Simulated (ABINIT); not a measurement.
# FeS2 (Marcasite): a self-consistent loop beyond G0W0, cycle by cycle

How far does self-consistency move the gap of FeS2 (Marcasite)?

Program: ABINIT 10.8.3. Level of theory: PBE and many-body steps on it, plane waves. Results are calculated unless marked as measured.

The database entry behind the starting cell differs from later determinations by our own check (an axis about 0.6 % short against later determinations), so it need not match the best structure at ambient conditions.

## (1) The starting structure

The structure is orthorhombic, space group Pnnm (No. 58). Conventional cell: a = 4.440 Å, b = 5.390 Å, c = 3.370 Å, α = 90.00°, β = 90.00°, γ = 90.00°. Fe has 6 S at 2.21 to 2.24 Å nearest. S has 3 Fe at 2.21 to 2.24 Å and 1 S at 2.25 Å nearest. Farther neighbours and most contacts between anions are not listed.

The cell and positions come from the Crystallography Open Database and are kept as given unless a step says otherwise.

## (2) Empty states on the mesh, 4×2×4 mesh, 93 bands

This step: ABINIT 10.8.3; DFT, PBE, plane waves, norm-conserving pseudopotentials.

The sums over transitions need many empty states on a uniform mesh; this step solves for them.

run.abi

```
acell 3*1.0 Angstrom
rprim 
  4.440000000000 0.000000000000 0.000000000000
  0.000000000000 5.390000000000 0.000000000000
  0.000000000000 0.000000000000 3.370000000000
ntypat 2
znucl 26 16
natom 6
typat 1 1 2 2 2 2
xred 
  0.000000000000 0.000000000000 0.000000000000
  0.500000000000 0.500000000000 0.500000000000
  0.203000000000 0.375000000000 0.000000000000
  0.297000000000 0.875000000000 0.500000000000
  0.797000000000 0.625000000000 0.000000000000
  0.703000000000 0.125000000000 0.500000000000
pp_dirpath "pseudos"
pseudos "Fe.upf, S.upf"
ecut 41
ngkpt 4 2 4
nshiftk 1
shiftk 0 0 0
kptopt 1
chksymbreak 0
iscf -2
irdden 1
istwfk *1
nband 93
nbdbuf 8
tolwfr 1e-09
nstep 60
prtvol 0
indata_prefix "in"
outdata_prefix "out"
tmpdata_prefix "tmp"
```

Started as:

```
> OMP_NUM_THREADS=1 mpirun -n 4 abinit run.abi > log
```

Numbers of over 12 decimals in the logs are rounded to 6 here.

Output:

```text
.Version 10.8.3 of ABINIT. v10.8.2 released Aug 2026.

 Symmetries : space group Pn n m (# 58); Bravais oP (primitive ortho.)
[... echo of the input left out ...]
== DATASET  1 ==================================================================
-   mpi_nproc: 4, omp_nthreads: 1 (-1 if OMP is not activated)

--- !DatasetInfo
iteration_state: {dtset: 1, }
dimensions: {natom: 6, nkpt: 18, mband: 93, nsppol: 1, nspinor: 1, nspden: 1, mpw: 6852, }
cutoff_energies: {ecut:  41.0, pawecutdg:  -1.0, }
[...]
1.43704    1.45039    1.49022    1.49868    1.50419    1.50894    1.51319    1.56102
   1.56488    1.58697    1.61271    1.62052    1.62120    1.63010    1.68953    1.72302
   1.73869    1.74558    1.75060    1.77787    1.80008
 prteigrs : prtvol=0 or 1, do not print more k-points.

== END DATASET(S) ==============================================================
================================================================================

 -outvars: echo values of variables after computation  --------
            nband          93
             nkpt          18
          spgroup          58
 [... the other variables as echoed above ...]

 Calculation completed.
```

It took 92 s on 4 MPI ranks of Arm Neoverse V1, shared host; peak memory 0.48 GiB.

This step gave:

```
gap                                                           : 0.8286 eV
k of the valence top                                          : 0.25, 0, 0.25
k of the conduction bottom                                    : 0, 0.5, 0.5
least direct gap                                              : 1.171 eV
k points computed                                             : 18
lowest point of the top converged band, above the valence top : 32.77 eV
```

On this mesh the gap is 0.829 eV.

The density comes from a self-consistent run that is not shown.

## (3) Screening, 4×2×4 mesh, 85 bands, screening to 103.4 eV

The RPA dielectric matrix is built and inverted for each q.

This step: RPA screening on PBE, plane waves, norm-conserving pseudopotentials.

Changes to run.abi since step 2:

```diff
@@ -24,10 +24,11 @@
 chksymbreak 0
-iscf -2
-irdden 1
 istwfk *1
-nband 93
-nbdbuf 8
-tolwfr 1e-09
-nstep 60
-prtvol 0
+occopt 1
+irdwfk 1
+optdriver 3
+nband 85
+ecuteps 3.8
+inclvkb 2
+awtr 1
+symchi 1
 indata_prefix "in"
```

Output:

```text
.Version 10.8.3 of ABINIT. v10.8.2 released Aug 2026.

 Symmetries : space group Pn n m (# 58); Bravais oP (primitive ortho.)
[... echo of the input left out ...]
== DATASET  1 ==================================================================
-   mpi_nproc: 4, omp_nthreads: 1 (-1 if OMP is not activated)

--- !DatasetInfo
iteration_state: {dtset: 1, }
dimensions: {natom: 6, nkpt: 18, mband: 85, nsppol: 1, nspinor: 1, nspden: 1, mpw: 6852, }
cutoff_energies: {ecut:  41.0, pawecutdg:  -1.0, }
electrons: {nelect:   5.60000000E+01, charge:   0.00000000E+00, occopt:   1.00000000E+00, tsmear:   1.00000000E-02, }

 SCREENING: Calculation of the susceptibility and dielectric matrices

 Based on a program developped by R.W. Godby, V. Olevano, G. Onida, and L. Reining.
 Incorporated in ABINIT by V. Olevano, G.-M. Rignanese, and M. Torrent.
.Using double precision arithmetic ; gwpc =  8

[... cell and pseudopotentials left out ...]
--------------------------------------------------------------------------------

 ==== K-mesh for the wavefunctions ====
 Number of points in the irreducible wedge :    18
[... list of points left out ...]
 Together with  8 symmetry operations and time-reversal symmetry
 yields    32 points in the full Brillouin Zone.

 ==== Q-mesh for the screening function ====
 Number of points in the irreducible wedge :    18
[... list of points left out ...]
 Together with  8 symmetry operations and time-reversal symmetry
 yields    32 points in the full Brillouin Zone.

 setmesh: FFT mesh size selected  =    32x   40x   24
          total number of points  =        30720

 vcoul_init : cutoff-mode = AUXILIARY_FUNCTION
 q-points for optical limit:   1
     1)      0.000010    0.000020    0.000030

- screening: taking advantage of time-reversal symmetry
- Maximum band index for partially occupied states nbvw = 28
- Remaining bands to be divided among processors   nbcw = 57
- Number of bands treated by each node ~14

 Number of electrons calculated from density =   56.0000; Expected =   56.0000
 average of density, n =  0.102894
 r_s =    1.3239
 omega_plasma =   30.9422 [eV]

 calculating chi0 at frequencies [eV] :
  1    0.000000E+00    0.000000E+00
  2    0.000000E+00    3.094215E+01

--------------------------------------------------------------------------------
  q-point number  1        q = ( 0.000000, 0.000000, 0.000000) [r.l.u.]
--------------------------------------------------------------------------------
[... chi0 elements left out ...]
 For q-point:  0.000010 0.000020 0.000030
  dielectric constant =  19.4496
  dielectric constant without local fields =  20.0724

  Average fulfillment of the sum rule on Im[epsilon] for q-point    1 :     39.78  [%]
[... wings left out ...]
  q-point number  2        q = ( 0.250000, 0.000000, 0.000000) [r.l.u.]
--------------------------------------------------------------------------------
[... chi0 elements left out ...]
  Average fulfillment of the sum rule on Im[epsilon] for q-point    2 :     51.72  [%]

 [... 16 further q-points ...]
```

Run time: 2.3 min. Hardware: 4 MPI ranks; peak memory 2.1 GiB.

This step gave:

```yaml
eps_infinity_with_local_fields_on_this_mesh_along_the_program_s_q_direction: 19.45
the_same_without_local_fields: 20.07
plasma_frequency: 30.94 eV
plane_waves_in_the_screening_matrix: 191
```

Local fields lower ε∞ by 3 %. On a Γ-centred mesh this coarse the value itself is usually too large, while a short band sum pulls it down.

## (4) G0W0

The self-energy is evaluated for the states that the input lists, and the levels follow from it, in one-shot runs by the linearised quasiparticle equation.

This step: G0W0 on PBE, plane waves, norm-conserving pseudopotentials.

Changes to run.abi since step 3:

```diff
@@ -27,8 +27,19 @@
 irdwfk 1
-optdriver 3
+optdriver 4
 nband 85
+gwcalctyp 0
+ecutsigx 41
+symsigma 1
+nkptgw 3
+kptgw 
+  0.2500000000 0.0000000000 0.2500000000
+  0.0000000000 0.5000000000 0.5000000000
+  0.0000000000 0.0000000000 0.0000000000
+bdgw 
+  27 30
+  27 30
+  27 30
 ecuteps 3.8
-inclvkb 2
-awtr 1
-symchi 1
+irdscr 1
+ppmodel 1
 indata_prefix "in"
```

Output:

```text
.Version 10.8.3 of ABINIT. v10.8.2 released Aug 2026.

 Symmetries : space group Pn n m (# 58); Bravais oP (primitive ortho.)
[... echo of the input left out ...]
== DATASET  1 ==================================================================
-   mpi_nproc: 4, omp_nthreads: 1 (-1 if OMP is not activated)

--- !DatasetInfo
iteration_state: {dtset: 1, }
dimensions: {natom: 6, nkpt: 18, mband: 85, nsppol: 1, nspinor: 1, nspden: 1, mpw: 6852, }
cutoff_energies: {ecut:  41.0, pawecutdg:  -1.0, }
electrons: {nelect:   5.60000000E+01, charge:   0.00000000E+00, occopt:   1.00000000E+00, tsmear:   1.00000000E-02, }

 SIGMA: Calculation of the GW corrections

 Based on a program developped by R.W. Godby, V. Olevano, G. Onida, and L. Reining.
 Incorporated in ABINIT by V. Olevano, G.-M. Rignanese, and M. Torrent.
.Using double precision arithmetic ; gwpc =  8

[... cell and pseudopotentials left out ...]
--------------------------------------------------------------------------------

 ==== K-mesh for the wavefunctions ====
 Number of points in the irreducible wedge :    18
[... list of points left out ...]
 Together with  8 symmetry operations and time-reversal symmetry
 yields    32 points in the full Brillouin Zone.

 ==== Q-mesh for screening function ====
 Number of points in the irreducible wedge :    18
[... list of points left out ...]
 Together with  8 symmetry operations and time-reversal symmetry
 yields    32 points in the full Brillouin Zone.

 vcoul_init : cutoff-mode = AUXILIARY_FUNCTION
 q-points for optical limit:   1
     1)      0.000010    0.000020    0.000030
 setmesh: FFT mesh size selected  =    50x   60x   40
          total number of points  =       120000

 Number of electrons calculated from density =   56.0000; Expected =   56.0000
 average of density, n =  0.102894
 r_s =    1.3239
 omega_plasma =   30.9422 [eV]

 === KS Band Gaps ===
  >>>> For spin  1
   Minimum direct gap =   1.1713 [eV], located at k-point      :   0.0000  0.5000  0.5000
   Fundamental gap    =   0.8286 [eV], Top of valence bands at :   0.2500  0.0000  0.2500
                                       Bottom of conduction at :   0.0000  0.5000  0.5000
 SIGMA fundamental parameters:
 PLASMON POLE MODEL  1
 number of plane-waves for SigmaX                 6807
 number of plane-waves for SigmaC and W            191
 number of plane-waves for wavefunctions          6807
 number of bands                                    85
 number of independent spin polarizations            1
 number of spinorial components                      1
 number of k-points in IBZ                          18
 number of q-points in IBZ                          18
 number of symmetry operations                       8
 number of k-points in BZ                           32
 number of q-points in BZ                           32
 number of frequencies for dSigma/dE                 9
 frequency step for dSigma/dE [eV]                0.25
 number of omega for Sigma on real axis              0
 max omega for Sigma on real axis  [eV]           0.00
 zcut for avoiding poles [eV]                     0.10

 EPSILON^-1 parameters (SCR file):
 dimension of the eps^-1 matrix on file            191
 dimension of the eps^-1 matrix used               191
 number of plane-waves for wavefunctions          6807
 number of bands                                    85
 number of q-points in IBZ                          18
 number of frequencies                               2
 number of real frequencies                          1
 number of imag frequencies                          1

 matrix elements of self-energy operator (all in [eV])

 Perturbative Calculation

--- !SelfEnergy_ee
iteration_state: {dtset: 1, }
kpoint     : [   0.250,    0.000,    0.250, ]
spin       : 1
KS_gap     :    1.298
QP_gap     :    1.577
Delta_QP_KS:    0.278
data: !SigmaeeData |
     Band     E0 <VxcDFT>   SigX SigC(E0)      Z dSigC/dE  Sig(E)    E-E0       E
       27   9.233 -24.875 -29.276   5.808   0.721  -0.388 -23.861   1.014  10.247
       28   9.435 -25.348 -29.749   5.854   0.721  -0.387 -24.300   1.048  10.483
       29  10.734 -23.794 -17.869  -4.123   0.736  -0.359 -22.468   1.326  12.060
       30  11.092 -23.729 -18.619  -3.384   0.736  -0.359 -22.459   1.270  12.362

--- !SelfEnergy_ee
iteration_state: {dtset: 1, }
kpoint     : [   0.000,    0.500,    0.500, ]
spin       : 1
KS_gap     :    1.171
QP_gap     :    1.523
Delta_QP_KS:    0.352
data: !SigmaeeData |
     Band     E0 <VxcDFT>   SigX SigC(E0)      Z dSigC/dE  Sig(E)    E-E0       E
       27   9.093 -27.107 -32.630   7.172   0.703  -0.422 -25.948   1.159  10.251
       28   9.093 -27.107 -32.630   7.172   0.703  -0.422 -25.948   1.159  10.251
[...]
--- !SelfEnergy_ee
iteration_state: {dtset: 1, }
kpoint     : [   0.000,    0.000,    0.000, ]
spin       : 1
KS_gap     :    1.658
QP_gap     :    1.056
Delta_QP_KS:   -0.602
data: !SigmaeeData |
     Band     E0 <VxcDFT>   SigX SigC(E0)      Z dSigC/dE  Sig(E)    E-E0       E
[...]
28   8.927 -25.539 -27.685   3.737   0.721  -0.387 -24.392   1.147  10.075
       29  10.585 -13.297  -9.661  -2.945   0.789  -0.267 -12.752   0.546  11.131
       30  10.849 -26.694 -22.250  -2.464   0.723  -0.382 -25.262   1.433  12.282

== END DATASET(S) ==============================================================
================================================================================

 -outvars: echo values of variables after computation  --------
           etotal      0.0000000000E+00
            nband          85
             nkpt          18
          spgroup          58
 [... the other variables as echoed above ...]

 Calculation completed.
```

Run time: 18 s. Hardware: 4 MPI ranks; peak memory 1.7 GiB.

This step gave:

| Property | Result |
| --- | --- |
| G0W0 gap on the points computed | 0.6480 eV |
| starting gap on the mesh | 0.8286 eV |
| k of the valence top | 0.25, 0, 0.25 |
| k of the conduction bottom | 0, 0, 0 |
| Z at the valence top | 0.721 |
| Z at the conduction bottom | 0.789 |
| least direct G0W0 gap on the computed points | 1.056 eV |

The gap on the mesh goes from 0.83 eV to 0.65 eV, a correction of −0.18 eV.

## (5) evGW0, cycle 1

This step: evGW0 on PBE, plane waves, norm-conserving pseudopotentials.

Changes to run.abi since step 4:

```diff
@@ -29,14 +29,44 @@
 nband 85
-gwcalctyp 0
+gwcalctyp 10
 ecutsigx 41
 symsigma 1
-nkptgw 3
+nkptgw 18
 kptgw 
+  0.0000000000 0.0000000000 0.0000000000
+  0.2500000000 0.0000000000 0.0000000000
+  0.5000000000 0.0000000000 0.0000000000
+  0.0000000000 0.5000000000 0.0000000000
+  0.2500000000 0.5000000000 0.0000000000
+  0.5000000000 0.5000000000 0.0000000000
+  0.0000000000 0.0000000000 0.2500000000
   0.2500000000 0.0000000000 0.2500000000
+  0.5000000000 0.0000000000 0.2500000000
+  0.0000000000 0.5000000000 0.2500000000
+  0.2500000000 0.5000000000 0.2500000000
+  0.5000000000 0.5000000000 0.2500000000
+  0.0000000000 0.0000000000 0.5000000000
+  0.2500000000 0.0000000000 0.5000000000
+  0.5000000000 0.0000000000 0.5000000000
   0.0000000000 0.5000000000 0.5000000000
-  0.0000000000 0.0000000000 0.0000000000
+  0.2500000000 0.5000000000 0.5000000000
+  0.5000000000 0.5000000000 0.5000000000
 bdgw 
-  27 30
-  27 30
-  27 30
+  13 36
+  13 36
+  13 36
+  13 36
+  13 36
+  13 36
+  13 36
+  13 36
+  13 36
+  13 36
+  13 36
+  13 36
+  13 36
+  13 36
+  13 36
+  13 36
+  13 36
+  13 36
 ecuteps 3.8
```

Output:

```text
.Version 10.8.3 of ABINIT. v10.8.2 released Aug 2026.

 Symmetries : space group Pn n m (# 58); Bravais oP (primitive ortho.)
[... echo of the input left out ...]
== DATASET  1 ==================================================================
-   mpi_nproc: 4, omp_nthreads: 1 (-1 if OMP is not activated)

--- !DatasetInfo
iteration_state: {dtset: 1, }
dimensions: {natom: 6, nkpt: 18, mband: 85, nsppol: 1, nspinor: 1, nspden: 1, mpw: 6852, }
cutoff_energies: {ecut:  41.0, pawecutdg:  -1.0, }
electrons: {nelect:   5.60000000E+01, charge:   0.00000000E+00, occopt:   1.00000000E+00, tsmear:   1.00000000E-02, }

 SIGMA: Calculation of the GW corrections

 Based on a program developped by R.W. Godby, V. Olevano, G. Onida, and L. Reining.
 Incorporated in ABINIT by V. Olevano, G.-M. Rignanese, and M. Torrent.
.Using double precision arithmetic ; gwpc =  8

[... cell and pseudopotentials left out ...]
--------------------------------------------------------------------------------

 ==== K-mesh for the wavefunctions ====
 Number of points in the irreducible wedge :    18
[... list of points left out ...]
 Together with  8 symmetry operations and time-reversal symmetry
 yields    32 points in the full Brillouin Zone.

 ==== Q-mesh for screening function ====
 Number of points in the irreducible wedge :    18
[... list of points left out ...]
 Together with  8 symmetry operations and time-reversal symmetry
 yields    32 points in the full Brillouin Zone.

 vcoul_init : cutoff-mode = AUXILIARY_FUNCTION
 q-points for optical limit:   1
     1)      0.000010    0.000020    0.000030
 setmesh: FFT mesh size selected  =    50x   60x   40
          total number of points  =       120000

 Number of electrons calculated from density =   56.0000; Expected =   56.0000
[...]
spin       : 1
KS_gap     :    1.525
QP_gap     :    1.748
Delta_QP_KS:    0.223
data: !SigmaeeData |
     Band     E_DFT   <VxcDFT>   E(N-1)  <Hhartree>   SigX  SigC[E(N-1)]    Z     dSigC/dE  Sig[E(N)]  DeltaE  E(N)_pert E(N)_diago
[...]
--- !SelfEnergy_ee
iteration_state: {dtset: 1, }
kpoint     : [   0.500,    0.500,    0.500, ]
spin       : 1
KS_gap     :    1.895
QP_gap     :    1.572
Delta_QP_KS:   -0.323
data: !SigmaeeData |
     Band     E_DFT   <VxcDFT>   E(N-1)  <Hhartree>   SigX  SigC[E(N-1)]    Z     dSigC/dE  Sig[E(N)]  DeltaE  E(N)_pert E(N)_diago
[...]
35    15.991   -13.201    15.991    29.192    -7.684    -4.489     0.796    -0.257   -12.383     0.818    16.809    17.019
       36    15.991   -13.201    15.991    29.192    -7.684    -4.489     0.796    -0.257   -12.383     0.818    16.809    17.019

 New Fermi energy :        4.072947E-01 Ha ,    1.108305E+01 eV

 === QP Band Gaps ===
  >>>> For spin  1
   Minimum direct gap =   0.7585 [eV], located at k-point      :   0.0000  0.0000  0.0000
   Fundamental gap    =   0.3873 [eV], Top of valence bands at :   0.2500  0.0000  0.2500
                                       Bottom of conduction at :   0.0000  0.0000  0.0000

 writing QP data on file : out_QPS

 Convergence of QP corrections
 >>>>> For spin  1 <<<<<
.  kptgw no:  1; Maximum DeltaE = (  -0.028  -0.000) for band index: 18
.  kptgw no:  2; Maximum DeltaE = (   0.543   0.005) for band index: 17
.  kptgw no:  3; Maximum DeltaE = (   0.537   0.002) for band index: 21
[...]
.  kptgw no: 17; Maximum DeltaE = (   0.200   0.002) for band index: 17
.  kptgw no: 18; Maximum DeltaE = (   0.277   0.001) for band index: 21

== END DATASET(S) ==============================================================
================================================================================

 -outvars: echo values of variables after computation  --------
           etotal      0.0000000000E+00
            nband          85
             nkpt          18
          spgroup          58
 [... the other variables as echoed above ...]

 Calculation completed.
```

Wall time 8.9 min (4 MPI ranks); peak memory 4.5 GiB.

This step gave:

- quasiparticle gap on the mesh: 0.3880 eV
- gap of the density functional on the mesh: 0.8286 eV
- k of the valence top: 0.25, 0, 0.25
- k of the conduction bottom: 0, 0, 0
- Z at the valence top: 0.721
- Z at the conduction bottom: 0.789
- least direct quasiparticle gap on the computed points: 0.7590 eV

Against G0W0 in ABINIT (4×2×4 mesh, 85 bands, screening to 103.4 eV, Godby-Needs plasmon pole), the gap moves by −0.260 eV. This first cycle still uses the starting levels; it takes the full correction, at all points of the mesh, and its linearised value is 0.648 eV.

(Continued in part 2 of 3.)

[Paths, hosts, dates, memory and timing lines, banners, echoed tables and standing remarks are left out of the program output.]

[Logs are printed without paths, hosts, clocks, repeated set-up lines and the standing remarks that a program may print on its own settings, such as how far it seeks lower states.]

[Runs of the session that timed out or met a known fault of the program may be left out.]

[Hosts, paths, dates, database ids (printed as entryN), source tags and the programs' standing remarks are cut or masked in the printed files.]

[G0W0 gaps are taken among the corrected bands and points alone; a level outside them can change the order at an edge.]

[Where the unnamed code stands beside ABINIT at settings called matched, ABINIT's density can come from a denser mesh and the files from another edition; pairs whose starting gaps differed by over 0.03 eV were left out, so agreement reads better than it is.]
